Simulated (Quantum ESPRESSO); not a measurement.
**Collinear magnetic orders of ErB2 with Quantum ESPRESSO**

Does ErB2 prefer parallel or opposed moments, or none?

Program: Quantum ESPRESSO 7.5. Level of theory: PBE with U = 6 eV on Er f (atomic projectors); plane waves with SSSP 1.3 efficiency PBE potentials, no spin-orbit coupling. Results are calculated unless marked as measured.

## 1. Starting point

The structure is hexagonal, space group P6/mmm (No. 191). Conventional cell: a = 3.280 Å, b = 3.280 Å, c = 3.790 Å, α = 90.00°, β = 90.00°, γ = 120.00°. Nearest to Er lie 12 B at 2.68 Å. Nearest to B lie 3 B at 1.89 Å and 6 Er at 2.68 Å. Farther neighbours are not listed.

The cell comes from the Crystallography Open Database.

## 2. Run 1, typed as ferro +

The signs are those of the starting moments on the seeded atoms, the atoms that are given a moment.

Input file pw.in:

```
&CONTROL
  calculation = 'scf'
  prefix = 'pwscf'
  outdir = './tmp'
  pseudo_dir = './pseudo'
  disk_io = 'nowf'
/
&SYSTEM
  ibrav = 0
  celldm(1) = 8
  nat = 3
  ntyp = 2
  ecutwfc = 50
  ecutrho = 400
  nbnd = 23
  occupations = 'smearing'
  smearing = 'fd'
  degauss = 0.00367493
  nspin = 2
  starting_magnetization(1) = 0.1364
  starting_magnetization(2) = 0
/
&ELECTRONS
  conv_thr = 3d-07
  electron_maxstep = 150
  mixing_beta = 0.3
/
ATOMIC_SPECIES
Er    167.2590 Er.paw.z_22.atompaw.wentzcovitch.v1.2.upf
B      10.8100 b_pbe_v1.4.uspp.F.UPF
CELL_PARAMETERS alat
   0.7747877110966    0.0000000000000    0.0000000000000
  -0.3873938555483    0.6709858403466    0.0000000000000
   0.0000000000000    0.0000000000000    0.8952577515415
ATOMIC_POSITIONS crystal
Er      0.0000000000    0.0000000000    0.0000000000
B       0.3333333333    0.6666666667    0.5000000000
B       0.6666666667    0.3333333333    0.5000000000
K_POINTS automatic
10 10 10 0 0 0
HUBBARD {atomic}
U Er-4f 6.0000
```

The run is started by

```sh
$ OMP_NUM_THREADS=1 mpirun -n 4 pw.x -nk 4 -in pw.in > pw.out
```

The log of the run:

```text
Program PWSCF v.7.5 starts
     [... lines left out ...]
     number of atoms/cell      =            3
     [... lines left out ...]
     number of electrons       =        28.00
     number of Kohn-Sham states=           23
     kinetic-energy cutoff     =      50.0000  Ry
     charge density cutoff     =     400.0000  Ry
     scf convergence threshold =      3.0E-07
     [... lines left out ...]
     24 Sym. Ops., with inversion, found
     [... lines left out ...]
     number of k points=    84  Fermi-Dirac smearing, width (Ry)=  0.0037
     [... lines left out ...]
     iteration #122     ecut=    50.00 Ry     beta= 0.30
     [... lines left out ...]
[key lines of the parts left out:]
total energy              =    -898.48436851 Ry
total magnetization       =     2.58 Bohr mag/cell
```

The job ended after 4.2 min (4 MPI ranks of Intel Xeon Platinum 8488C (Sapphire Rapids), shared host; peak memory 0.67 GiB).

Residual by cycle:

cycle, log10 residual and a bar from the least value:
```
        1        0.3 ##############################
       12       -0.3 #####################
       23        0.1 ###########################
       34       -1.2 ####
       45       -1.5 
       56       -1.5 
       66       -1.4 ##
       77       -0.3 ####################
       88       -1.5 #
       99       -1.3 ####
      110       -1.5 #
      121       -1.4 ##
```

The run was cut off at its time limit.

After 121 cycles the residual stands at 0.042.

## 3. Run 2 (antiferro q=(0,0,1/2) +−)

The cell is doubled to 6 atoms to hold this order. The wavevector q is in fractions of the reciprocal vectors of the crystal's primitive cell, as the cells of these inputs are built from it; moments change sign between cells as cos(2π q·R).

Input file pw.in:

```
&CONTROL
  calculation = 'scf'
  prefix = 'pwscf'
  outdir = './tmp'
  pseudo_dir = './pseudo'
  disk_io = 'nowf'
/
&SYSTEM
  ibrav = 0
  celldm(1) = 8
  nat = 6
  ntyp = 3
  ecutwfc = 50
  ecutrho = 400
  nbnd = 38
  occupations = 'smearing'
  smearing = 'fd'
  degauss = 0.00367493
  nspin = 2
  starting_magnetization(1) = 0.1364
  starting_magnetization(2) = -0.1364
  starting_magnetization(3) = 0
/
&ELECTRONS
  conv_thr = 6d-07
  electron_maxstep = 150
  mixing_beta = 0.3
/
ATOMIC_SPECIES
Er1   167.2590 Er.paw.z_22.atompaw.wentzcovitch.v1.2.upf
Er2   167.2590 Er.paw.z_22.atompaw.wentzcovitch.v1.2.upf
B      10.8100 b_pbe_v1.4.uspp.F.UPF
CELL_PARAMETERS alat
   0.7747877110966    0.0000000000000    0.0000000000000
  -0.3873938555483    0.6709858403466    0.0000000000000
   0.0000000000000    0.0000000000000    1.7905155030829
ATOMIC_POSITIONS crystal
Er1     0.0000000000    0.0000000000    0.0000000000
Er2     0.0000000000    0.0000000000    0.5000000000
B       0.3333333333    0.6666666667    0.2500000000
B       0.3333333333    0.6666666667    0.7500000000
B       0.6666666667    0.3333333333    0.2500000000
B       0.6666666667    0.3333333333    0.7500000000
K_POINTS automatic
10 10 5 0 0 0
HUBBARD {atomic}
U Er1-4f 6.0000
U Er2-4f 6.0000
```

The log of the run:

```text
[banner, memory and clock lines left out]
Program PWSCF v.7.5 starts

     file Er.paw.z_22.atompaw.wentzcovitch.v1.2.upf: wavefunction(s)  6S 0P 5D 0D 4F 0F renormalized
     file Er.paw.z_22.atompaw.wentzcovitch.v1.2.upf: wavefunction(s)  6S 0P 5D 0D 4F 0F renormalized
     Message from routine setup:
     using ibrav=0 with symmetry is DISCOURAGED, use correct ibrav instead

     bravais-lattice index     =            0
     lattice parameter (alat)  =       8.0000  a.u.
     unit-cell volume          =     476.5891 (a.u.)^3
     number of atoms/cell      =            6
     number of atomic types    =            3
     number of electrons       =        56.00
     number of Kohn-Sham states=           38
     kinetic-energy cutoff     =      50.0000  Ry
     charge density cutoff     =     400.0000  Ry
     scf convergence threshold =      6.0E-07
     mixing beta               =       0.3000
     number of iterations used =            8  plain     mixing
     Exchange-correlation=  SLA  PW   PBX  PBC
                           (   1   4   3   4   0   0   0)
     Hubbard projectors: atomic
     Hubbard parameters of DFT+U (Dudarev formulation) in eV:
     U(Er1-4f) =  6.0000
     U(Er2-4f) =  6.0000

     Internal variables: lda_plus_u =T, lda_plus_u_kind = 0

     Internal variables: orbital_resolved =F, hub_pot_fix =F, apply_U = F

     celldm(1)=   8.000000  celldm(2)=   0.000000  celldm(3)=   0.000000
     celldm(4)=   0.000000  celldm(5)=   0.000000  celldm(6)=   0.000000

     crystal axes: (cart. coord. in units of alat)
               a(1) = (   0.774788   0.000000   0.000000 )
               a(2) = (  -0.387394   0.670986   0.000000 )
               a(3) = (   0.000000   0.000000   1.790516 )

     reciprocal axes: (cart. coord. in units 2 pi/alat)
               b(1) = (  1.290676  0.745172 -0.000000 )
               b(2) = (  0.000000  1.490344  0.000000 )
               b(3) = (  0.000000 -0.000000  0.558498 )

     PseudoPot. # 1 for Er read from file:
     Er.paw.z_22.atompaw.wentzcovitch.v1.2.upf
     Pseudo is Projector augmented-wave + core cor, Zval = 22.0

     PseudoPot. # 2 for Er read from file:
     Er.paw.z_22.atompaw.wentzcovitch.v1.2.upf
     Pseudo is Projector augmented-wave + core cor, Zval = 22.0

     PseudoPot. # 3 for B  read from file:
     b_pbe_v1.4.uspp.F.UPF
     Pseudo is Ultrasoft + core correction, Zval =  3.0

     atomic species   valence    mass     pseudopotential
     Er1              22.00   167.25900     Er( 1.00)
     Er2              22.00   167.25900     Er( 1.00)
     B                 3.00    10.81000     B ( 1.00)

     Starting magnetic structure
     atomic species   magnetization
     Er1             0.136
     Er2            -0.136
     B               0.000

     24 Sym. Ops., with inversion, found

   Cartesian axes

     site n.     atom                  positions (alat units)
         1        Er1    tau(   1) = (   0.0000000   0.0000000   0.0000000  )
         2        Er2    tau(   2) = (   0.0000000   0.0000000   0.8952578  )
         3        B      tau(   3) = (  -0.0000000   0.4473239   0.4476289  )
         4        B      tau(   4) = (  -0.0000000   0.4473239   1.3428866  )
         5        B      tau(   5) = (   0.3873939   0.2236619   0.4476289  )
         6        B      tau(   6) = (   0.3873939   0.2236619   1.3428866  )

     number of k points=    42  Fermi-Dirac smearing, width (Ry)=  0.0037
                       cart. coord. in units 2pi/alat
        k(    1) = (   0.0000000   0.0000000   0.0000000), wk =   0.0020000
        k(    2) = (   0.0000000   0.0000000   0.1116997), wk =   0.0040000
        k(    3) = (   0.0000000   0.0000000   0.2233994), wk =   0.0040000
        k(    4) = (   0.0000000   0.1490344   0.0000000), wk =   0.0120000
        k(    5) = (   0.0000000   0.1490344   0.1116997), wk =   0.0240000
        [... 37 further k-points ...]

     Dense  grid:    64447 G-vectors     FFT dimensions: (  40,  40,  96)

     Smooth grid:    22649 G-vectors     FFT dimensions: (  27,  27,  72)

     Generating pointlists ...
     new r_m :   0.2610 (alat units)  2.0883 (a.u.) for type    1
     new r_m :   0.2610 (alat units)  2.0883 (a.u.) for type    2
     new r_m :   0.1845 (alat units)  1.4762 (a.u.) for type    3

     Initial potential from superposition of free atoms

     starting charge      55.9905, renormalised to      56.0000

     STARTING HUBBARD OCCUPATIONS:

     =================== HUBBARD OCCUPATIONS ===================
     ------------------------ ATOM    1 ------------------------
     Tr[ns(  1)] (up, down, total) =   7.00000  4.00000 11.00000
     Atomic magnetic moment for atom   1 =   3.00000
     [... lines left out ...]
     ------------------------ ATOM    2 ------------------------
     Tr[ns(  2)] (up, down, total) =   4.00000  7.00000 11.00000
     Atomic magnetic moment for atom   2 =  -3.00000
     [... lines left out ...]
     Number of occupied Hubbard levels =   22.0000

     Atomic wfc used for Hubbard projectors are NOT orthogonalized

     Starting wfcs are   80 randomized atomic wfcs
     Checking if some PAW data can be deallocated...

     Self-consistent Calculation

     iteration #  1     ecut=    50.00 Ry     beta= 0.30
     Davidson diagonalization with overlap
     ethr =  1.00E-02,  avg # of iterations =  2.1

     =================== HUBBARD OCCUPATIONS ===================
     ------------------------ ATOM    1 ------------------------
     Tr[ns(  1)] (up, down, total) =   6.99953  6.55380 13.55333
     Atomic magnetic moment for atom   1 =   0.44573
     [... lines left out ...]
     ------------------------ ATOM    2 ------------------------
     Tr[ns(  2)] (up, down, total) =   2.29423  6.99753  9.29176
     Atomic magnetic moment for atom   2 =  -4.70330
     [... lines left out ...]
     Number of occupied Hubbard levels =   22.8451

     total energy              =   -1791.66339404 Ry
     estimated scf accuracy    <       8.96151910 Ry

     total magnetization       =    -4.28 Bohr mag/cell
     absolute magnetization    =     5.46 Bohr mag/cell

     iteration #  2     ecut=    50.00 Ry     beta= 0.30
     Davidson diagonalization with overlap
     ethr =  1.00E-02,  avg # of iterations =  6.2

     total energy              =   -1792.49505785 Ry
     estimated scf accuracy    <     259.34720558 Ry

     total magnetization       =    -0.27 Bohr mag/cell
     absolute magnetization    =     0.39 Bohr mag/cell

     [... further iterations left out ...]

     iteration #132     ecut=    50.00 Ry     beta= 0.30
     Davidson diagonalization with overlap
     ethr =  6.15E-09,  avg # of iterations =  4.5

     total energy              =   -1797.54652377 Ry
     estimated scf accuracy    <       0.00000283 Ry

     total magnetization       =    -0.01 Bohr mag/cell
     absolute magnetization    =     6.20 Bohr mag/cell

     iteration #133     ecut=    50.00 Ry     beta= 0.30
     Davidson diagonalization with overlap
     ethr =  5.06E-09,  avg # of iterations =  2.0

     Magnetic moment per site  (integrated on atomic sphere of radius R)
     atom   1 (R=0.261)  charge= 19.2590  magn=  3.0229
     atom   2 (R=0.261)  charge= 19.2587  magn= -3.0267
     atom   3 (R=0.185)  charge=  1.5270  magn= -0.0000
     atom   4 (R=0.185)  charge=  1.5270  magn= -0.0000
     atom   5 (R=0.185)  charge=  1.5270  magn= -0.0000
     atom   6 (R=0.185)  charge=  1.5270  magn= -0.0000

     End of self-consistent calculation

     =================== HUBBARD OCCUPATIONS ===================
     ------------------------ ATOM    1 ------------------------
     Tr[ns(  1)] (up, down, total) =   7.01129  4.02030 11.03159
     Atomic magnetic moment for atom   1 =   2.99099
     [... lines left out ...]
     ------------------------ ATOM    2 ------------------------
     Tr[ns(  2)] (up, down, total) =   4.02015  7.01127 11.03142
     Atomic magnetic moment for atom   2 =  -2.99112
     [... lines left out ...]
     Number of occupied Hubbard levels =   22.0630

     [... lines left out ...]
     the Fermi energy is    15.1872 ev

!    total energy              =   -1797.54652559 Ry
     estimated scf accuracy    <       0.00000056 Ry
     smearing contrib. (-TS)   =      -0.00147311 Ry
     internal energy E=F+TS    =   -1797.54505248 Ry

     The total energy is F=E-TS. E is the sum of the following terms:
     one-electron contribution =    -462.10806182 Ry
     hartree contribution      =     243.23556438 Ry
     xc contribution           =     -77.97520315 Ry
     ewald contribution        =    -523.46307013 Ry
     Hubbard energy            =       0.00294766 Ry
     one-center paw contrib.   =    -977.23722941 Ry

     total magnetization       =    -0.01 Bohr mag/cell
     absolute magnetization    =     6.20 Bohr mag/cell

     convergence has been achieved in 133 iterations
```

The job ended after 12 min (4 MPI ranks; peak memory 1.2 GiB).

Spin moment in the atom's sphere by atom:

```tsv
atom	spin moment in the atom's sphere (μB)
Er1	3.02
Er2	-3.03
B3	0.00
B4	0.00
B5	0.00
B6	0.00
```

Read from the output:

| Item | Value |
| --- | --- |
| smearing term TS | 0.02004 eV |
| magnetization | -0.012 μB |
| absolute magnetization | 6.2 μB |
| final state | antiferromagnetic |

Spin density in the ac plane at fractional y = 0.000, with atoms of Er within 0.2 Å of it.

Ten even steps from '0' (-4.9 e/Å³) to '9' (4.9 e/Å³), each cell a mean:
```
98655555555568
66554555544556
55555555555555
45555544455555
55555444445555
45554444444555
44444555554444
54444555544444
54444444444444
44444444444444
22445444444432
01344444444420
01344444444431
33445444455443
44444444444444
54444455544444
44444555554444
44444555554444
55555444445555
45555444455555
45555555555555
55555555555555
77554555554567
98655555555579
```
Columns run along a (3.3 Å), rows up along c (7.6 Å). Atoms in or near the plane, at fractional coordinates: Er at (0.00, 0.00), Er at (0.00, 0.50).

Valence density in the ac plane at fractional y = 0.000, with atoms of Er within 0.2 Å of it. It is the smooth field of the valence electrons, not physical close to the nuclei.

Ten steps, logarithmic in the rise over the least value, from '_' (0 e/Å³) to '@' (22 e/Å³), each cell a mean:
```
@@@@##++--..______..--**%%@@
####++--::________..::==**##
==--::................::--==
....____..............____..
________....::::::....______
________..::::::::::..______
________..::::::::....______
________......::......______
::::......................::
**++==::..________....--==++
%%%%##==::..______..--++##%%
@@@@%%**--..______..==**%%@@
@@@@##++--..______..--**%%@@
####++--::________..::==**##
==--::................::--==
....____..............____..
________....::::::....______
________..::::::::::..______
________..::::::::....______
________......::......______
::::......................::
**++==::..________....--==++
%%%%##==::..______..--++##%%
@@@@%%**--..______..==**%%@@
```
Columns run along a (3.3 Å), rows up along c (7.6 Å). Atoms in or near the plane, at fractional coordinates: Er at (0.00, 0.00), Er at (0.00, 0.50).

## 4. Start 3: antiferro q=(0,1/2,0) +−

This order needs a doubled cell of 6 atoms.

Changes to pw.in since step 3:

```diff
@@ -34,13 +34,13 @@
    0.7747877110966    0.0000000000000    0.0000000000000
-  -0.3873938555483    0.6709858403466    0.0000000000000
-   0.0000000000000    0.0000000000000    1.7905155030829
+  -0.7747877110966    1.3419716806931    0.0000000000000
+   0.0000000000000    0.0000000000000    0.8952577515415
 ATOMIC_POSITIONS crystal
 Er1     0.0000000000    0.0000000000    0.0000000000
-Er2     0.0000000000    0.0000000000    0.5000000000
-B       0.3333333333    0.6666666667    0.2500000000
-B       0.3333333333    0.6666666667    0.7500000000
-B       0.6666666667    0.3333333333    0.2500000000
-B       0.6666666667    0.3333333333    0.7500000000
+Er2     0.0000000000    0.5000000000    0.0000000000
+B       0.3333333333    0.3333333334    0.5000000000
+B       0.3333333333    0.8333333333    0.5000000000
+B       0.6666666667    0.1666666666    0.5000000000
+B       0.6666666667    0.6666666666    0.5000000000
 K_POINTS automatic
-10 10 5 0 0 0
+10 5 10 0 0 0
 HUBBARD {atomic}
```

The log of the run:

```text
     [... lines left out ...]
Program PWSCF v.7.5 starts
     [... lines left out ...]
     number of atoms/cell      =            6
     [... lines left out ...]
     number of electrons       =        56.00
     number of Kohn-Sham states=           38
     kinetic-energy cutoff     =      50.0000  Ry
     charge density cutoff     =     400.0000  Ry
     scf convergence threshold =      6.0E-07
     [... lines left out ...]
      8 Sym. Ops., with inversion, found
     [... lines left out ...]
     number of k points=   108  Fermi-Dirac smearing, width (Ry)=  0.0037
     [... lines left out ...]
     iteration # 65     ecut=    50.00 Ry     beta= 0.30
     [... lines left out ...]
     Magnetic moment per site  (integrated on atomic sphere of radius R)
     atom   1 (R=0.261)  charge= 19.2593  magn=  3.0147
     atom   2 (R=0.261)  charge= 19.2600  magn= -3.0184
     atom   3 (R=0.185)  charge=  1.5265  magn=  0.0044
     atom   4 (R=0.185)  charge=  1.5276  magn= -0.0046
     atom   5 (R=0.185)  charge=  1.5276  magn= -0.0046
     atom   6 (R=0.185)  charge=  1.5265  magn=  0.0044
     [... lines left out ...]
     Tr[ns(  1)] (up, down, total) =   7.01120  4.02547 11.03667
     [... lines left out ...]
     Tr[ns(  2)] (up, down, total) =   4.02392  7.01122 11.03514
     [... lines left out ...]
     the Fermi energy is    15.1789 ev
!    total energy              =   -1797.56508264 Ry
     estimated scf accuracy    <       0.00000053 Ry
     smearing contrib. (-TS)   =      -0.00148153 Ry
     [... lines left out ...]
     total magnetization       =    -0.01 Bohr mag/cell
     absolute magnetization    =     6.16 Bohr mag/cell
     convergence has been achieved in  65 iterations
```

Elapsed: 10 min, on 4 MPI ranks; peak memory 1.5 GiB.

Spin moment in the atom's sphere by atom:

```tsv
atom	spin moment in the atom's sphere (μB)
Er1	3.01
Er2	-3.02
B3	0.00
B4	0.00
B5	0.00
B6	0.00
```

This step gave:

```
smearing term TS       : 0.02016 eV
magnetization          : -0.011 μB
absolute magnetization : 6.156 μB
final state            : antiferromagnetic
```

[end of part 1 of 2]

[Logs and program files are shortened in this print: banners, set-up blocks, solver, clock and traceback lines can be left out without a mark of their own.]

[Logs are printed without paths, hosts, clocks, repeated set-up lines and the standing remarks that a program may print on its own settings, such as how far it seeks lower states.]

[Hosts, paths, dates, database ids (printed as entryN), source tags and the programs' standing remarks are cut or masked in the printed files.]

[Where a cell is said to come from a database of computed structures, the database is the Materials Project.]
